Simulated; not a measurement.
# Bi_B in BP (F-43m), charge 0, part 2 of 2

How does the lattice of BP (F-43m) respond to Bi_B at charge 0, and which states lie at the filling edge? The model is a cell of 54 host atoms with 1 B taken out and 1 Bi put in.

Plane-wave PAW DFT, r2SCAN; relaxation and single points of a defect supercell.

So far: The structure; Geometry, r2SCAN.

## (3) Levels and charges at this geometry

Level of this step: plane-wave PAW DFT, r2SCAN; single point of a neutral defect supercell on the structure relaxed with r2SCAN; PAW set soft_1.

This run also reports how far each state near the gap is spread, and the spin density at the nuclei.

File q0_M2.point/input.yaml:

```yaml
crystal:
  checkpoint: "../q0_M2.relax.run"
  host: checkpoint
basis:
  ecutwfc: 500
  xc_grid: 2
hamiltonian:
  xc: r2scan
  pseudopotentials: { kind: paw, paw: { folder: soft_1 } }
kpoints:
  mp_grid: { grid: [2, 2, 2], shift: [0.5, 0.5, 0.5] }
magnetization:
  spin_polarized: true
  initial_magnetization: 2
  spin_locking: { lock_magnetization: hard }
scf:
  occupations: { method: fixed }
  max_iter: 60
output:
  forces: true
  eigenvalues: true
  charged_corrections:
    epsilon: 9.31
    static_epsilon: 9.42
    defect_position: [0.666667, 0.333333, 0.666667]
  eigenstates: { localisation: true }
  populations: true
  efg: {}
  band_densities: [{ bands: [v1, v1] }, { bands: [c1, c1] }]
  write_density: true
  write_potential: true
  volumetric_format: npy
  elf: true
checkpoint:
  read: "../q0_M2.relax.run"
  write: "../q0_M2.point.run"
  compress: false
  write_wavefunctions: false
  write_every: 100000
```

Started as:

```bash
$ dft run input.yaml --threads 4 --pin off --max-ram 7536MiB --backend cpu --events-out ev --progress --plain --runs-dir out
```

Numbers of over 12 decimals in the logs are rounded to 6 here.

Output:

```text
[...]
crystal.checkpoint: the structure is that of <dir>, a `relax` run, at its step 15: its result, under r2scan at a charge of 0 e; 54 atoms read, 0 with a starting moment; crystal.structure_sha256 for this input is
Bi: output.efg is read without spin–orbit coupling, which moves field gradients at and beside such atoms by some per cent and up to a factor of two; PAW files take it under magnetization.noncollinear and magnetization.spin_orbit
[...]
Crystal: 54 atoms, lattice volume = 630.129 Å³
Basis set: ecut = 500 eV, 16049 PW (Γ), exchange–correlation on 144×144×144 points (8 copies of the dense FFT grid, shifted against one another)
Bands: 169, of which v1, the nominal top of the filled ones, is band 114 counted from 1 (113 counted from 0)
Symmetry: 1 space group operations
[...]
k-points: 4 of 8 (time reversal used)
[...]
Stability of the state it starts from, as read at its close in the collinear treatment: not read, because the mixer in use, unlike msr1, does not test its closes by its own steps (another_mixer); its run was given moments
Starting moments: Σ|m| = 2 μB on 54 of 54 sites; this step starts from the density that it was given
[...]
SCF iter   1: F=—  HF=-36998.130118 eV  |F-HF|=—  |Δ(HF+E_count)|=         —  Δρ=1.88e-7 (↑1.88e-7 ↓1.77e-7)  dr2=7.18e-10  dr2_τ=2.46e-12  dr2_m=9.88e-12  M=2.000 μB ∫|m|=2.066 μB  β_m=1.20  ethr=1.00e-12  ⟨swp⟩=3.8  Hψ=3200  notcnv=0
[...]
SCF iter   2: F=-36998.130118 eV  HF=-36998.130118 eV  |F-HF|=6.55e-11  |Δ(HF+E_count)|=  1.46e-10  Δρ=1.44e-7 (↑1.44e-7 ↓1.38e-7)  dr2=4.54e-10  dr2_τ=1.35e-12  dr2_m=2.14e-12  M=2.000 μB ∫|m|=2.066 μB  ethr=1.00e-12  ⟨swp⟩=7.4  Hψ=5618  notcnv=0
SCF 1 converged in 2 iterations: F = -36998.130118 eV  dr2 = 4.54e-10
[...]
this state was not tested for a lower state beside it, because the mixer in use, unlike msr1, does not test its closes by its own steps (another_mixer; see scf.mixing.algorithm and scf.lower_state_search)
SCF converged after 2 iterations
Magnetization: 2.0000 μB (115.0000 up, 113.0000 down)
Absolute magnetization: 2.0662 μB (∫|ρ↑−ρ↓|, with the PAW one-centre terms)
[...]
Per-site moments (μB) at R_I (Å): [(0.00761324, 0.807721), (0.00875078, 0.791031), (0.00520894, 0.807798), [... 51 left out ...]
Free energy (F): -36998.130118 eV
[...]
Internal energy: -36998.130118 eV  (E = F + TS)
E sigma→0 (E₀):  -36998.130118 eV
Fermi energy:    11.355702 (↑ 11.779409, ↓ 9.700931) eV
[...]
--- Forces (eV/Å), atoms counted from 1 ---
  atom   1  B      0.00041445    -0.00008747    -0.00060895
  atom   2  P      0.00155907     0.00056669    -0.00282102
  [... 2 atoms left out ...]
  atom   5  B      0.00015710    -0.00012039     0.00072005
  [... 3 atoms left out ...]
  atom   9  B     -0.00002285     0.00134606    -0.00082121
  [... 1 atom left out ...]
  atom  11  B      0.00024576    -0.00354716    -0.00161081
  [... 10 atoms left out ...]
  atom  22  P     -0.00469902    -0.00248915    -0.00107564
  [... 1 atom left out ...]
  atom  24  P      0.00005945    -0.00173585     0.00330900
  atom  25  B      0.00151171     0.00206264     0.00084068
  [... 2 atoms left out ...]
  atom  28  P     -0.00152525     0.00410456    -0.00295892
  [... 8 atoms left out ...]
  atom  37  B      0.00272979     0.00073609    -0.00079231
  [... 2 atoms left out ...]
  atom  40  P     -0.00638936     0.00505827     0.00670980
  [... 6 atoms left out ...]
  atom  47  Bi     0.00525028    -0.00612897    -0.00433642
  [... 7 atoms left out ...]
  max |Σ_I F_I| component: 3.58e-3 eV/Å
--- PAW observables at the nuclei: V_zz in 10²¹ V/m², potentials from the cell's mean, atoms counted from 1 ---
  [... 8 lines on atoms farther from the defect left out ...]
  atom   5  B  V_zz =    -0.350830   η = 0.7132   by run symmetry: allowed
            electrostatic potential = -326.733496 V   contact ρ = 485.121717 e/Å³   contact ρ_s (e/Å³): all electrons +0.128037, valence +0.119913
  [... 6 lines on atoms farther from the defect left out ...]
  atom   9  B  V_zz =    -0.350624   η = 0.6988   by run symmetry: allowed
[...]
atom  11  B  V_zz =    +0.328876   η = 0.9526   by run symmetry: allowed
[...]
atom  22  P  V_zz =    +3.956671   η = 0.0272   by run symmetry: allowed
[...]
atom  24  P  V_zz =    +3.924872   η = 0.0394   by run symmetry: allowed
[...]
atom  25  B  V_zz =    -0.352143   η = 0.6826   by run symmetry: allowed
[...]
atom  28  P  V_zz =    +3.925634   η = 0.0356   by run symmetry: allowed
[...]
atom  37  B  V_zz =    -0.351870   η = 0.7083   by run symmetry: allowed
[...]
atom  40  P  V_zz =    +3.919646   η = 0.0268   by run symmetry: allowed
[...]
atom  47  Bi V_zz =    -5.830102   η = 0.5156   by run symmetry: allowed
[...]
--- Band table (eV; the first three rows and the last of 8) ---
[...]
[... further k-points left out ...]
--- Löwdin populations: 54 sites ---
  site symbol       q [e]    m [muB]
     0      B      3.6491     0.0223
     1      P      4.2716     0.0177
  [... 2 atoms left out ...]
     4      B      3.6735     0.0232
  [... 3 atoms left out ...]
     8      B      3.6702     0.0176
  [... 1 atom left out ...]
    10      B      3.6745     0.0290
  [... 10 atoms left out ...]
    21      P      4.4405     0.1771
  [... 1 atom left out ...]
    23      P      4.4350     0.1436
    24      B      3.6702     0.0172
  [... 2 atoms left out ...]
    27      P      4.4357     0.1615
  [... 8 atoms left out ...]
    36      B      3.6757     0.0269
  [... 2 atoms left out ...]
    39      P      4.4344     0.1328
  [... 6 atoms left out ...]
    46     Bi     14.3426     0.1078
  [... 7 atoms left out ...]
  spilling = 0.009376 (of n_electrons = 228.000000)
--- Band densities, each state counted as filled ---
  window                                       electrons  max residual (eV)  cut levels
  bands: [v1, v1]                    1.000000 + 1.000000             8.1e-6           0
  bands: [c1, c1]                    1.000000 + 1.000000             7.0e-6           0
```

It took 55 s on 4 threads of Arm Neoverse V2, shared host; peak memory 3 GiB.

States next to the filling edge at the first k-point, on the run's own zero (eigenstates.tsv). The participation number counts the atoms that a state is spread over, of 54; bands count from 0.

| spin | band | energy (eV) | occupation | participation | largest share on | share |
| --- | --- | --- | --- | --- | --- | --- |
| down | 107 | 8.404 | 1.00 | 43.4 | P42 | 0.04 |
| down | 108 | 8.782 | 1.00 | 38.7 | P40 | 0.06 |
| down | 109 | 8.803 | 1.00 | 38.3 | P28 | 0.06 |
| down | 110 | 8.888 | 1.00 | 44.8 | Bi47 | 0.05 |
| down | 111 | 9.677 | 1.00 | 41.9 | Bi47 | 0.06 |
| down | 112 | 9.701 | 1.00 | 40.3 | Bi47 | 0.06 |
| down | 113 | 10.932 | 0.00 | 25.8 | P28 | 0.09 |
| down | 114 | 11.509 | 0.00 | 46.4 | Bi47 | 0.05 |
| down | 115 | 11.511 | 0.00 | 46.5 | Bi47 | 0.05 |
| down | 116 | 11.830 | 0.00 | 50.0 | P40 | 0.03 |
| down | 117 | 11.831 | 0.00 | 49.9 | P24 | 0.03 |
| up | 109 | 8.744 | 1.00 | 39.2 | P28 | 0.06 |
| up | 110 | 8.829 | 1.00 | 47.9 | Bi47 | 0.05 |
| up | 111 | 9.636 | 1.00 | 44.0 | Bi47 | 0.05 |
| up | 112 | 9.649 | 1.00 | 43.0 | Bi47 | 0.05 |
| up | 113 | 10.555 | 1.00 | 21.3 | P28 | 0.10 |
| up | 114 | 11.361 | 1.00 | 39.4 | Bi47 | 0.07 |
| up | 115 | 11.408 | 0.00 | 41.3 | Bi47 | 0.06 |
| up | 116 | 11.707 | 0.00 | 38.4 | Bi47 | 0.08 |
| up | 117 | 11.751 | 0.00 | 50.0 | P28 | 0.03 |
| up | 118 | 11.764 | 0.00 | 49.6 | P40 | 0.04 |
| up | 119 | 11.811 | 0.00 | 49.7 | P22 | 0.04 |

Under r2SCAN at the first k-point of a 2×2×2 shifted mesh, the highest filled state is spin up, spread over 39 of 54 atoms, and the lowest empty one, 0.43 eV below it, is spin down, spread over 26 of 54 atoms.

Löwdin populations of the atoms near the centre, and their excess over far atoms of the same element, which can also hold differences between inequivalent host sites (the log counts sites from 0):

```csv
atom,distance from the centre (Å),electrons,excess
Bi47,0.03,14.343,-
P40,2.38,4.434,0.151
P24,2.39,4.435,0.151
P28,2.42,4.436,0.152
P22,2.43,4.440,0.157
B5,3.26,3.673,0.031
B37,3.26,3.676,0.033
B9,3.26,3.670,0.027
```

The largest moments in the atoms' spheres: P22 0.06, P28 0.05, Bi47 0.05, P24 0.05, P40 0.05, B41 0.01 μB.

Contact couplings A = (2/3) μ0 ge μB gN μN ρs / (2S h), for each element's most abundant magnetic isotope:

| atom | isotope | distance from the centre (Å) | contact spin density (e/Å³) | A (MHz) |
| --- | --- | --- | --- | --- |
| Bi47 | 209Bi | 0.03 | 81.2 | 4397.5 |
| P22 | 31P | 2.43 | 0.838 | 112.4 |
| P28 | 31P | 2.42 | 0.650 | 87.2 |
| P24 | 31P | 2.39 | 0.583 | 78.3 |
| P40 | 31P | 2.38 | 0.548 | 73.6 |
| P2 | 31P | 4.94 | 0.532 | 71.4 |
| P34 | 31P | 4.94 | 0.479 | 64.3 |
| P20 | 31P | 4.94 | 0.444 | 59.6 |
| P4 | 31P | 4.94 | 0.412 | 55.3 |
| P16 | 31P | 4.94 | 0.410 | 55.0 |

Spin density in the ac plane at fractional y = 0.333, through the centre, with atoms of B and Bi within 0.45 Å of it.

Values in units of 1e-2 e/Å³, 13 rows by 16 columns, each cell a mean:
```
 0.2  0.2  0.1  0.3  0.1  0.1  0.3  0.5  0.8  0.5  0.2  0.1  0.1  0.3  0.2  0.1
 0.1  0.1  0.2  0.6  0.7  0.2  0.3  0.7  1.1  1.1  0.7  0.3  0.2  0.7  0.8  0.2
 0.2  0.2  0.2  0.2  0.2  0.3  0.2  0.1  0.1 -0.1  0.1  0.4  0.3  0.4  0.4  0.1
 0.6  0.4  0.2  0.4  0.4  0.4  0.5  0.1  0.6  1.3  0.2  1.3  0.6  0.3  0.2  0.0
 0.4  1.1  0.3  0.3  1.1  0.5  0.5  0.8  0.3  0.6 -0.4  0.0  0.4  0.2  0.8  0.0
-0.1  0.5  0.7  0.5  0.4  0.3 -0.1  0.4  1.8  0.8  0.4  1.3  0.4  0.2  1.6  0.3
 0.2  0.4  0.4  0.5  0.2  0.1  0.2  0.4  0.5  1.3  0.6  0.2  0.2  0.3  1.2  0.3
 0.0  0.4  0.2  0.1  0.2  0.5  0.4  0.4  0.1  0.0  0.6  0.5  0.2  0.2  0.4  0.1
 0.2  0.5  0.1  0.1  0.3  0.5  0.7  0.2  0.0  0.4  0.6  0.5  0.3  0.3  0.1  0.1
 0.2  0.6  0.3  0.4  0.5  0.2  0.2  0.2  0.3  0.5  1.1  0.6  0.1  0.5  0.7  0.1
 0.0  0.1  0.1  0.3  0.3  0.1  0.1  0.2  0.5  0.4  0.2  0.3  0.2  0.3  0.4  0.2
 0.2  0.1  0.0  0.2  0.5  0.3  0.3  0.4  0.3  0.7  0.9  0.4  0.2  0.2  0.1  0.1
 0.5  0.3  0.0  0.0  0.3  0.3 -0.1  0.1  0.1  0.0  0.6  0.7  0.3  0.1  0.1  0.2
```
Columns run along a (9.6 Å), rows up along c (9.6 Å). Atoms in or near the plane, at fractional coordinates: B at (0.00, 0.00), B at (0.00, 0.33), B at (0.00, 0.67), B at (0.33, 0.00), B at (0.33, 0.33), B at (0.33, 0.67), B at (0.67, 0.00), B at (0.67, 0.33), Bi at (0.66, 0.67).

Valence density in the ac plane at fractional y = 0.333, through the centre, with atoms of B and Bi within 0.45 Å of it. It is the smooth field of the valence electrons, not physical close to the nuclei.

Values in e/Å³, 13 rows by 16 columns, each cell a mean:
```
0.6 0.7 0.6 0.6 0.7 0.6 0.6 0.6 0.6 0.6 0.6 0.6 0.7 0.6 0.6 0.7
0.3 0.3 0.5 0.6 0.6 0.4 0.2 0.3 0.4 0.5 0.3 0.2 0.3 0.5 0.6 0.6
0.3 0.1 0.1 0.4 0.7 0.4 0.1 0.1 0.3 0.7 0.6 0.2 0.1 0.2 0.5 0.6
0.5 0.3 0.2 0.3 0.7 0.6 0.3 0.1 0.4 2.5 4.6 2.0 0.3 0.1 0.3 0.7
0.6 0.7 0.5 0.5 0.7 0.6 0.7 0.4 0.4 1.6 5.8 5.4 1.2 0.3 0.4 0.7
0.5 0.5 0.6 0.6 0.7 0.5 0.5 0.6 0.5 0.5 1.0 1.7 0.9 0.5 0.5 0.6
0.4 0.2 0.2 0.5 0.6 0.3 0.2 0.2 0.5 0.5 0.3 0.2 0.2 0.2 0.5 0.6
0.5 0.2 0.1 0.3 0.7 0.6 0.2 0.1 0.3 0.6 0.6 0.3 0.1 0.1 0.3 0.7
0.6 0.6 0.3 0.4 0.6 0.5 0.6 0.4 0.4 0.6 0.6 0.6 0.4 0.3 0.4 0.7
0.6 0.7 0.7 0.6 0.7 0.6 0.6 0.6 0.6 0.7 0.7 0.6 0.6 0.6 0.6 0.7
0.3 0.2 0.4 0.6 0.6 0.4 0.2 0.3 0.5 0.6 0.5 0.2 0.2 0.4 0.6 0.5
0.3 0.1 0.1 0.4 0.7 0.5 0.2 0.1 0.3 0.6 0.7 0.3 0.1 0.2 0.5 0.7
0.5 0.4 0.2 0.3 0.6 0.6 0.5 0.4 0.4 0.6 0.6 0.5 0.3 0.2 0.4 0.6
```
Columns run along a (9.6 Å), rows up along c (9.6 Å). Atoms in or near the plane, at fractional coordinates: B at (0.00, 0.00), B at (0.00, 0.33), B at (0.00, 0.67), B at (0.33, 0.00), B at (0.33, 0.33), B at (0.33, 0.67), B at (0.67, 0.00), B at (0.67, 0.33), Bi at (0.66, 0.67).

Electrostatic potential energy in the ac plane at fractional y = 0.333, through the centre, with atoms of B and Bi within 0.45 Å of it. With pseudopotentials it is smooth inside the atoms' cores, unlike the true potential.

Values in eV, 13 rows by 16 columns, each cell a mean:
```
-22  -3   1  -6  -2 -17  -9   3  -7   0 -10 -18   2  -3  -4  -6
  8   9   4 -16 -10   7   9   9   3   2   8   9   9  -3 -19  -3
  9  12  11   6   1   8  12  11   6  -4  -2   8  12  10   3   2
-12   9  11   8 -14 -14   7  11   2 -27 -32 -20   5  11   6 -17
-29  -6   4   1  -9 -29 -11   8   6 -16 -32 -33 -14   7   7 -12
  1   5   0 -20  -8   3   3   3  -4   2  -8 -20  -9   4  -3  -3
  5  11  10   0  -4   7  11   8  -1   1   8   9   8   9   4  -3
  1  10  12   9  -4  -3  10  12   9   1  -3   8  12  12   7  -5
-29  -1   7   7 -12 -31 -10   8   7  -3 -30 -19   6   7   6 -22
-12  -2  -2 -15  -3  -6  -5   3 -13  -8  -5 -12   3  -7 -12  -1
  9  11   7 -10  -9   7  11   9  -3 -13   3  10  10   3 -13  -3
  8  12  12   8   0   4  11  12  10   3   1   9  12  11   6   1
-21   6  10   7 -18 -27  -2   7   6  -4 -29 -14   8  10   5 -25
```
Columns run along a (9.6 Å; values clipped at the 3rd and 97th percentile), rows up along c (9.6 Å). Atoms in or near the plane, at fractional coordinates: B at (0.00, 0.00), B at (0.00, 0.33), B at (0.00, 0.67), B at (0.33, 0.00), B at (0.33, 0.33), B at (0.33, 0.67), B at (0.67, 0.00), B at (0.67, 0.33), Bi at (0.66, 0.67).

From the caveats of place-levels on the r2SCAN run of this state at a 2×2×2 shifted mesh, each cut to its opening words:

- charge 0 (2 μB): its moments are held at its close (magnetization.spin_locking), by a field of 0.347 eV a Bohr magneton, and its energy and levels are of the state that this [...]
- charge 0 (2 μB): filled levels lie above empty ones at the fixed electron count
- charge 0 (2 μB): flagged: stability check not made

## (4) Outcome

* charge: 0
* total moment: 2.00 μB, locked in the input
* energy over the lowest state of this charge, uncorrected: 0.76 eV
* energy gained in the first finished relaxation of this state as set up: 15.43 eV, from the randomly displaced start
* largest displacement from the ideal sites: 0.46 Å
* neighbours of Bi47: P 2.40, P 2.40, P 2.41, P 2.41, B 3.25, B 3.25, B 3.25, B 3.26, B 3.26, B 3.26, B 3.27, B 3.27, B 3.27, B 3.28 Å
* move of Bi47 off its site: 0.02 Å
* highest filled state at the first k-point: spin up, spread over 39 of 54 atoms
* lowest empty state at the first k-point: 0.43 eV below it, spin down, spread over 26 of 54 atoms

In words: At charge 0 the cell relaxes by 15.43 eV from its start (a figure that depends in part on that start) in its first finished relaxation; after the last one (r2SCAN) atoms stand up to 0.46 Å from the ideal sites; at the first k-point the highest filled state is spread over 39 of 54 atoms and the lowest empty one lies 0.43 eV below it. place-levels (r2SCAN) holds charge 0 at 0 μB (lowest) and 2 μB (0.76 eV over the lowest), and puts (+1/0) at 0.90 eV and (0/−1) at 1.50 eV (with band filling) above the valence top, with a gap of 1.41 eV. Another run of this charge, with another spin or start, lies 0.76 eV lower under r2SCAN at a 2×2×2 shifted mesh, so this is not the ground state. The energy fell by 15.427 eV from the randomly displaced start; against the sites as typed, P22 ends farthest off, by 0.46 Å, once the mean shift is taken out. Under r2SCAN the spin or a carrier reads as spread out; as far as it is, those hyperfine couplings shrink as the cell grows and aren't those of a centre alone. Limits: r2SCAN makes the gap too small and tends to spread out bound carriers; spin–orbit coupling, which can matter with heavy atoms, is left out.

[Logs are printed without paths, hosts, clocks, repeated set-up lines and the standing remarks that a program may print on its own settings, such as how far it seeks lower states.]

[Hosts, paths, dates, database ids (printed as entryN), source tags and the programs' standing remarks are cut or masked in the printed files.]

[A defect's name tells the site on which it was built; relaxed atoms can leave that site.]

[For some hosts the program warned that the k-mesh of the response run may be too coarse for force constants and the static dielectric constant; such warnings are not shown here.]
